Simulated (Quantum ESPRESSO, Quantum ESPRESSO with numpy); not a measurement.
# BAs: polar coupling, polarons and model mobilities

Estimate the carrier mobilities of BAs from masses, dielectric constants, phonons and deformation potentials.

Program: Quantum ESPRESSO 7.5. Level of theory: DFT LDA, scalar-relativistic, plane waves, PseudoDojo norm-conserving pseudopotentials. Results are calculated unless marked as measured.

**Measured values to reproduce.**

“Optical properties of cubic boron arsenide” (2019, arxiv:1911.04914) reports for BAs, zinc blende, by spectroscopic ellipsometry (CVT-grown opaque bulk crystals, 300 K): band gap (direct gap from square of absorption coefficient, average of two …) about 4.12 eV [Extrapolated from square of absorption coefficient from ellipsometry; average of two …].

Most raw output is cut from this account.

**1. Set-up**

Symmetry: F-43m, No. 216, cubic system. The conventional cell has a = 4.777 Å, b = 4.777 Å, c = 4.777 Å, α = 90.00°, β = 90.00°, γ = 90.00°. B has 4 As at 2.07 Å nearest. As has 4 B at 2.07 Å nearest. Farther neighbours are not listed.

**2. Ground state**

The self-consistent density of the unstrained cell, on which its band runs build.

File scf.in:

```
 &control
    calculation='scf',
    prefix='x',
    outdir='./tmp',
    pseudo_dir='./pseudo',
    tprnfor=.true.,
    tstress=.true.,
 /
 &system
    ibrav=0,
    nat=2,
    ntyp=2,
    ecutwfc=80.0,
    occupations='fixed',
    nbnd=11,
 /
 &electrons
    conv_thr=1.0d-12,
    mixing_beta=0.7,
    electron_maxstep=100,
 /
ATOMIC_SPECIES
 B      10.8100  B.upf
 As     74.9216  As.upf
CELL_PARAMETERS angstrom
     0.000000000    2.388500000    2.388500000
     2.388500000    0.000000000    2.388500000
     2.388500000    2.388500000    0.000000000
ATOMIC_POSITIONS crystal
 B      0.000000000   0.000000000   0.000000000
 As     0.750000000   0.750000000   0.750000000
K_POINTS automatic
 10 10 10 0 0 0
```

Launch:

```console
OMP_NUM_THREADS=1 mpirun -n 8 pw.x -nk 8 -in scf.in > scf.out
```

It took 4.4 s on 8 MPI ranks of Arm Neoverse V1, shared host; peak memory 0.08 GiB.

This step gave:

```
free energy                  : -2964.2742 eV
energy per atom              : -1482.1371 eV
volume per atom              : 13.63 Å³
pressure                     : -4.177 GPa
gap on the ground-state mesh : 1.140 eV
```

At this level the gap is 1.14 eV on the k-mesh of the self-consistent run, which can miss the band edges.

**3. Curvature at the band edges**

The curvature is taken from levels at small steps around each extremum, in 13 directions and at two step lengths.

File bands.in:

```
 &control
  verbosity = 'high'
    calculation='bands',
    prefix='x',
    outdir='./tmp',
    pseudo_dir='./pseudo',
 /
 &system
  nbnd = 17
    ibrav=0,
    nat=2,
    ntyp=2,
    ecutwfc=80.0,
    occupations='fixed',
 /
 &electrons
  diago_full_acc = .true.
  diago_thr_init = 1.0d-9
    conv_thr=1.0d-12,
    mixing_beta=0.7,
    electron_maxstep=100,
 /
ATOMIC_SPECIES
 B      10.8100  B.upf
 As     74.9216  As.upf
CELL_PARAMETERS angstrom
     0.000000000    2.388500000    2.388500000
     2.388500000    0.000000000    2.388500000
     2.388500000    2.388500000    0.000000000
ATOMIC_POSITIONS crystal
 B      0.000000000   0.000000000   0.000000000
 As     0.750000000   0.750000000   0.750000000
K_POINTS crystal
 106
   0.000000000  0.400200968  0.400200968 1
   0.000000000  0.415406631  0.415406631 1
   0.015205663  0.400200968  0.415406631 1
   0.015205663  0.415406631  0.400200968 1
   0.010752028  0.410952995  0.421705023 1
  -0.010752028  0.410952995  0.400200968 1
   0.010752028  0.421705023  0.410952995 1
  -0.010752028  0.400200968  0.410952995 1
      [... 98 more points cut here ...]
```

Launch:

```console
OMP_NUM_THREADS=1 mpirun -n 8 pw.x -nk 8 -in bands.in > bands.out
```

It took 7.4 s on 8 MPI ranks; peak memory 0.09 GiB.

This step gave:

| Item | Value |
| --- | --- |
| gap | 1.140 eV |
| least direct gap at the extrema | 3.265 eV |

Principal masses from central differences at 0.008 and 0.03 1/Å; none where several bands meet, where no mass tensor could be fitted or where the gap at the point is too small for a parabola; 0.04 and 0.08 1/Å away from Γ, extrapolated to zero step, since the plane-wave count jumps with k. Band extrema:

| band | point | k1 | k2 | k3 | valleys in the zone | degeneracy | E - E_VBM (eV) | direct gap there (eV) | m1 (m_e) | m2 (m_e) | m3 (m_e) | DOS mass of one valley (m_e) | conductivity mass (m_e) | non-parabolicity (1/eV) |
| --- | --- | --- | --- | --- | --- | --- | --- | --- | --- | --- | --- | --- | --- | --- |
| conduction | Γ-X 0.80 | 0 | 0.4002 | 0.4002 | 6 | 1 | 1.14 | 4.984 | 0.214 | 0.214 | 1.12 | 0.372 | 0.293 | - |
| valence | Γ | 0 | 0 | 0 | 1 | 3 | 0 | 3.265 | - | - | - | - | - | - |

The refined gap is 1.140 eV, within a few meV of the value on the ground-state mesh. The valence top is threefold here, which spin–orbit coupling would split.

**4. Deformation potentials**

Levels of different cells share no zero. Differences between bands need none; single edges are taken against the potential at the nuclei and a deep semicore band.

This step: DFT LDA, scalar-relativistic, plane waves, PseudoDojo norm-conserving pseudopotentials (Quantum ESPRESSO with numpy post-processing).

This step gave:

- bulk modulus: 130.5 GPa
- conduction volume potential: -0.712 eV, from the deepest semicore band
- valence volume potential: -1.556 eV, from the deepest semicore band
- C11: 269.4 GPa
- C12: 60.8 GPa
- C44: 147.4 GPa
- shear deformation potential b: -3.227 eV (Bir-Pikus, valence band at Γ)
- shear deformation potential d: -4.298 eV (Bir-Pikus, valence band at Γ)
- Ξu of the Δ valleys: 13.00 eV, Herring-Vogt Xi_u of that conduction valley
- effective acoustic potentials: 8.25, 6.95 eV, electrons and holes, as the scattering model takes them: the volume part, with a shear part where a uniaxial potential or b and d were obtained; below cubic symmetry the r.m.s. over the strain directions that were run, each counted once
- volume deformation potential of the gap: 0.844 eV, dE_gap/dlnV
- pressure coefficient of the gap: -6.5 meV/GPa

Central differences at +-0.01; hydro per unit volume strain; trig: xy = yz = xz; mean over a degenerate set; potential at the nuclei: smooth potential under a Gaussian of 0.2 Å, mean over atoms; neither reference gives absolute potentials. Deformation, by row:

| strain | band | point | kx (Å⁻¹) | ky (Å⁻¹) | kz (Å⁻¹) | dE/d(strain), from the electrostatic potential at the nuclei (eV) | the same from the deepest semicore band (eV) | lowest branch less the mean (eV) | highest branch less the mean (eV) |
| --- | --- | --- | --- | --- | --- | --- | --- | --- | --- |
| hydro | conduction | Γ-X 0.80 | 1.053 | 0 | 0 | 1.697 | -0.712 | - | - |
| hydro | valence | Γ | 0 | 0 | 0 | 0.853 | -1.556 | 0 | 0 |
| zz | conduction | Γ-X 0.80 | 1.053 | 0 | 0 | -2.631 | -5.043 | - | - |
| zz | conduction | Γ-X 0.80 | 0 | 0 | 1.053 | 10.37 | 7.954 | - | - |
| zz | valence | Γ | 0 | 0 | 0 | 0.857 | -1.554 | -6.455 | 3.227 |
| trig | conduction | Γ-X 0.80 | 1.053 | 0 | 0 | 0.195 | 0.2 | - | - |
| trig | valence | Γ | 0 | 0 | 0 | 0.013 | 0.018 | -14.89 | 7.444 |

One per cent more volume, by uniform scaling, moves the gap of 1.14 eV by +8 meV.

**5. Zone-centre phonons and dielectric response**

Polar scattering is set by the two dielectric constants and the longitudinal optical modes, which linear response at the zone centre gives.

This step: DFT LDA, scalar-relativistic, plane waves, PseudoDojo norm-conserving pseudopotentials (Quantum ESPRESSO 7.5).

File ph.in:

```
phonons
 &inputph
    prefix='x',
    outdir='./tmp',
    fildyn='g.dyn',
    tr2_ph=1.0d-16,
    epsil=.true.,
 /
0.000000000 0.000000000 0.000000000
```

scf.in is that of step 2.

Launch:

```console
OMP_NUM_THREADS=1 mpirun -n 8 ph.x -nk 8 -in ph.in > ph.out
```

Wall time 70 s (8 MPI ranks); peak memory 0.22 GiB; 9.3 min of CPU time.

This step gave:

- Γ frequencies: 4.66, 4.66, 4.66, 680.7, 680.7, 680.7 cm⁻¹ (negative: imaginary), no sum rule, no LO-TO term
- Γ symmetry: T_2 G_15 P_4 I+R, T_2 G_15 P_4 I+R, T_2 G_15 P_4 I+R, T_2 G_15 P_4 I+R, T_2 G_15 P_4 I+R, T_2 G_15 P_4 I+R

ε∞:

```
9.84 0.00 0.00
0.00 9.84 0.00
0.00 0.00 9.84
```

Born charge (rows field, columns displacement), before the sum rule (e), principal values of the symmetric part by kind of site:

| atom | atoms with these values | low | middle | high | mean |
| --- | --- | --- | --- | --- | --- |
| B1 | 1 | -0.4665 | -0.4665 | -0.4665 | -0.4665 |
| As2 | 1 | 0.4443 | 0.4443 | 0.4443 | 0.4443 |

In full for As2:

```
0.4443 0.0000 0.0000
0.0000 0.4443 0.0000
0.0000 0.0000 0.4443
```

Normalised displacements of the dynamical-matrix file; no sum rule. Modes at Γ, with each element's share of the kinetic energy:

| mode | frequency (cm⁻¹) | symmetry | B % | As % |
| --- | --- | --- | --- | --- |
| 1 | 4.7 | T_2 G_15 P_4 I+R | 13 | 87 |
| 2 | 4.7 | T_2 G_15 P_4 I+R | 13 | 87 |
| 3 | 4.7 | T_2 G_15 P_4 I+R | 13 | 87 |
| 4 | 680.7 | T_2 G_15 P_4 I+R | 87 | 13 |
| 5 | 680.7 | T_2 G_15 P_4 I+R | 87 | 13 |
| 6 | 680.7 | T_2 G_15 P_4 I+R | 87 | 13 |

Displacements in mode 5 (680.7 cm⁻¹), the largest set to 1:
```
B1  -0.07  0.53 -1.00
As2  0.01 -0.08  0.14
```

The ε∞ is isotropic, 9.84. Mean Born charge (rows field, columns displacement), before the sum rule: B1 -0.4665, As2 0.4443 e.

**6. dynmat.x**

The dynamical matrix is diagonalised with the sum rule, and the modes' dipoles give the ionic part of the static constant.

File dynmat.in:

```
 &input
    fildyn='g.dyn',
    asr='simple',
    fileig='dynmat.eig',
    lperm=.true.,
 /
```

Launch:

```console
dynmat.x -in dynmat.in > dynmat.out
```

Run time: 0.45 s. Hardware: 1 thread; peak memory 0.22 GiB.

Numbers from this step:

```yaml
frequencies: 0, 0, 0, 680.6, 680.6, 680.6 cm⁻¹
```

Unit eigenvectors of the mass-weighted matrix after the sum rule; no LO-TO term. Modes at Γ, with each element's share of the kinetic energy:

| mode | frequency (cm⁻¹) | symmetry | B % | As % |
| --- | --- | --- | --- | --- |
| 1 | 0.0 | T_2 G_15 P_4 I+R | 13 | 87 |
| 2 | 0.0 | T_2 G_15 P_4 I+R | 13 | 87 |
| 3 | 0.0 | T_2 G_15 P_4 I+R | 13 | 87 |
| 4 | 680.6 | T_2 G_15 P_4 I+R | 87 | 13 |
| 5 | 680.6 | T_2 G_15 P_4 I+R | 87 | 13 |
| 6 | 680.6 | T_2 G_15 P_4 I+R | 87 | 13 |

Each mode apart, no LO-TO term. Lines of the infrared spectrum (strongest = 100):

| position (cm⁻¹) | lines merged | label | IR intensity, relative |
| --- | --- | --- | --- |
| 681 | 3 | T_2 G_15 P_4 I+R | 100 |

ε₀ (ions relaxed, fixed cell):

```
9.92 0.00 0.00
0.00 9.92 0.00
0.00 0.00 9.92
```

The highest mode in this list at Γ, 680.6 cm⁻¹, is mostly motion of B (87 % of the kinetic energy). The strongest infrared line lies at 681 cm⁻¹ (T_2 G_15 P_4 I+R).

**7. Zone-centre modes with the field of longitudinal waves**

File dynmat.in:

```
 &input
    fildyn='g.dyn',
    asr='simple',
    fileig='dynmat.eig',
    q(1)=1.0,
    q(2)=0.0,
    q(3)=0.0,
 /
```

Launch:

```console
dynmat.x -in dynmat.in > dynmat.out
```

Run time: 0.45 s. Hardware: 1 thread; peak memory 0.22 GiB.

This step gave:

```
frequencies : 0, 0, 0, 680.6, 680.6, 683.6 cm⁻¹
```

**8. Models fed with these numbers**

The masses and dielectric data now enter closed formulas: Feynman's polaron for polar coupling, and, with the potentials and the stiffness, relaxation times for acoustic, polar and impurity scattering.

This step: DFT LDA, scalar-relativistic, plane waves, PseudoDojo norm-conserving pseudopotentials (Quantum ESPRESSO with numpy post-processing).

This step gave:

| Item | Value |
| --- | --- |
| electron hydrogenic level | 40.6 meV, effective-mass donor or acceptor, conductivity mass and static constant |
| electron bohr radius | 17.9 Å |
| hole hydrogenic level | 38.6 meV, effective-mass donor or acceptor, conductivity mass and static constant |
| hole bohr radius | 18.8 Å |
| Fröhlich estimate of the gap shift | -1.2 meV, zero-point, weak-coupling estimate |
| Wannier exciton binding | 20.1, 19.8 meV, with eps_inf and with eps_static |

Parabolic valleys; elastic rates added, polar scattering with in-scattering (Rode's ladder). Electrons at 300 K, model:

| n = N_ionised (cm^-3) | mobility (cm²/Vs) | \|S\| (uV/K) | conductivity (S/cm) | power factor (uW/cm K²) |
| --- | --- | --- | --- | --- |
| 1.00e15 | 3620 | 1075 | 0.58 | 0.67 |
| 1.00e16 | 2980 | 893 | 4.78 | 3.81 |
| 1.00e17 | 1790 | 727 | 28.7 | 15.2 |
| 1.00e18 | 744 | 565 | 119 | 38 |
| 1.00e19 | 342 | 363 | 547 | 72.3 |
| 1.00e20 | 252 | 149 | 4040 | 90.2 |

Parabolic valleys; elastic rates added, polar scattering with in-scattering (Rode's ladder). Holes at 300 K, model:

| n = N_ionised (cm^-3) | mobility (cm²/Vs) | \|S\| (uV/K) | conductivity (S/cm) | power factor (uW/cm K²) |
| --- | --- | --- | --- | --- |
| 1.00e15 | 4670 | 1025 | 0.749 | 0.786 |
| 1.00e16 | 3760 | 844 | 6.03 | 4.29 |
| 1.00e17 | 2140 | 680 | 34.3 | 15.8 |
| 1.00e18 | 835 | 518 | 134 | 35.9 |
| 1.00e19 | 353 | 320 | 565 | 57.8 |
| 1.00e20 | 196 | 125 | 3130 | 48.8 |

Isotropic Froehlich model, one effective LO mode; binding, v, w, mass and radius near 0 K, while the mobility takes v and w at 300 K. Polarons, by row:

| carrier | Froehlich alpha | alpha hw (meV) | Feynman binding energy (meV) | v | w | model mass v²/w² (band masses) | radius (Å) | Hellwarth mobility at 300 K (cm²/Vs) |
| --- | --- | --- | --- | --- | --- | --- | --- | --- |
| electron | 0.00678 | 0.574 | 0.577 | 2.95 | 2.95 | 1 | 345 | 33400 |
| hole | 0.00702 | 0.595 | 0.598 | 2.95 | 2.95 | 1 | 327 | 33900 |

300 K, model. Table of mobility by carriers; values in cm²/Vs:

| carriers (cm^-3) | electron, mobility | hole, mobility |
| --- | --- | --- |
| 1.0e15 | 3620 | 4670 |
| 1.0e16 | 2980 | 3760 |
| 1.0e17 | 1790 | 2140 |
| 1.0e18 | 744 | 835 |
| 1.0e19 | 342 | 353 |
| 1.0e20 | 252 | 196 |

Models at n = N_ionised = 1e16 cm^-3; no intervalley or optical deformation scattering. Electron mobility against temperature; values in cm²/Vs:

| temperature (K) | Hellwarth polaron | acoustic | polar optical | impurity | total |
| --- | --- | --- | --- | --- | --- |
| 100 | 9.1e6 | 21300 | 7.3e7 | 12800 | 6060 |
| 150 | 5.0e5 | 11600 | 2.8e6 | 20300 | 5420 |
| 200 | 1.2e5 | 7540 | 5.4e5 | 28600 | 4470 |
| 300 | 33400 | 4100 | 93600 | 46800 | 2980 |
| 400 | 17800 | 2670 | 36200 | 66900 | 2090 |
| 500 | 12300 | 1910 | 19900 | 88500 | 1560 |
| 700 | 7980 | 1150 | 10100 | 1.4e5 | 977 |

Models at n = N_ionised = 1e16 cm^-3; no intervalley or optical deformation scattering. Hole mobility against temperature; values in cm²/Vs:

| temperature (K) | Hellwarth polaron | acoustic | polar optical | impurity | total |
| --- | --- | --- | --- | --- | --- |
| 100 | 9.2e6 | 28300 | 7.4e7 | 13700 | 7110 |
| 150 | 5.1e5 | 15400 | 2.9e6 | 21900 | 6580 |
| 200 | 1.3e5 | 10000 | 5.5e5 | 30800 | 5540 |
| 300 | 33900 | 5450 | 95000 | 50500 | 3760 |
| 400 | 18100 | 3540 | 36700 | 72200 | 2650 |
| 500 | 12500 | 2530 | 20200 | 95600 | 1980 |
| 700 | 8100 | 1530 | 10200 | 1.5e5 | 1250 |

Formulas: α = (e²/4πε₀ħ)(1/ε∞ − 1/ε₀)√(m/2ħω) with the density-of-states mass of one valley; Feynman's variational v and w at temperature (Ōsaka), with Hellwarth's mobility on the conductivity mass; acoustic rate ∝ D² kT g(E)/C; Brooks–Herring impurities; elastic rates added at each energy, and the polar term solved with its in-scattering on Rode's ladder of energies E ± ħω; hydrogenic level 13.6 eV · m/ε₀² on the conductivity mass. The relaxation-time rows were computed again from the same inputs, since a first pass had left out the in-scattering and read low.

The models took:

| Quantity | Value |
| --- | --- |
| masses from | DFT LDA, scalar-relativistic, plane waves, PseudoDojo norm-conserving pseudopotentials  |
| coupling from | DFT LDA, scalar-relativistic, plane waves, PseudoDojo norm-conserving pseudopotentials  |
| ε∞ | 9.836  |
| ε static | 9.922  |
| LO energy | 84.76 meV, effective (Hellwarth-Biaggio B) |
| longitudinal modulus | 303.9 GPa |
| potential reference | deepest semicore band  |
| electron DOS mass | 0.372 m_e, one valley and band |
| electron conductivity mass | 0.293 m_e |
| electron valleys or bands | 6  |
| electron deformation potential | 8.25 eV (0.5 at least) |
| hole DOS mass | 0.4 m_e, one valley and band |
| hole conductivity mass | 0.279 m_e |
| hole valleys or bands | 3  |
| hole deformation potential | 6.95 eV (0.5 at least) |

**9. What came out**

```json
{
  "electron polaron": "α = 0.00678, binding 0.577 meV, Hellwarth mobility (polar modes) 33400 cm²/Vs at 300 K",
  "hole polaron": "α = 0.00702, binding 0.598 meV, Hellwarth mobility (polar modes) 33900 cm²/Vs at 300 K",
  "electron mobility, model, 300 K, 1e17 cm⁻³": "1790 cm²/Vs",
  "hole mobility, model, 300 K, 1e17 cm⁻³": "2140 cm²/Vs",
  "electron hydrogenic level": "40.6 meV, effective-mass donor or acceptor, conductivity mass and static constant",
  "electron bohr radius": "17.9 Å",
  "hole hydrogenic level": "38.6 meV, effective-mass donor or acceptor, conductivity mass and static constant",
  "hole bohr radius": "18.8 Å",
  "Fröhlich estimate of the gap shift": "-1.2 meV, zero-point, weak-coupling estimate",
  "Wannier exciton binding": "20.1, 19.8 meV, with eps_inf and with eps_static"
}
```

What this shows: The relaxation-time mobilities include in-scattering, computed again from the inputs after a first pass without it. Both carriers couple weakly to the polar modes (α under 1), and a band picture holds. Two models stand side by side: the polaron model dresses the carrier and counts polar modes alone, while the relaxation-time model keeps the bare mass and adds acoustic and impurity scattering, so their mobilities need not agree. Hellwarth's formula also reads low where kT is well under the phonon energy, by about 3kT/2ħω. For electrons at 300 K and 1e16 cm⁻³ the acoustic scattering limits the model's mobility. For holes at 300 K and 1e16 cm⁻³ the acoustic scattering limits the model's mobility. These are closed-form models on parabolic, isotropic bands, good for trends. They leave out intervalley, optical deformation and piezoelectric scattering, so where polar coupling is weak the mobilities can be several times too high, for holes up to ten times. Semilocal functionals usually give gaps that are too small, and light masses that are too light along with them. Spin–orbit coupling is left out, which can shift and split bands of the heavier elements.

Comparison with the measured values:

```
                  quantity  measured  LDA PseudoDojo norm-conserving, Quantum ESPRESSO
band gap (direct gap) (eV)      4.12                                   3.26 (-0.86 eV)
```

Measured values from arxiv:1911.04914 (2019).

**Verdict.** The band gap is off by -0.86 eV: a clear miss. Local and semilocal functionals usually give gaps below the measured ones. An optical gap can lie under the band gap by the exciton's binding. Zero-point and thermal motion shift the measured gap.

[Launcher and loader lines and one remark on files are left out of these logs.]

[Logs are printed without paths, hosts, clocks, repeated set-up lines and the standing remarks that a program may print on its own settings, such as how far it seeks lower states.]

[Hosts, paths, dates, database ids (printed as entryN), source tags and the programs' standing remarks are cut or masked in the printed files.]
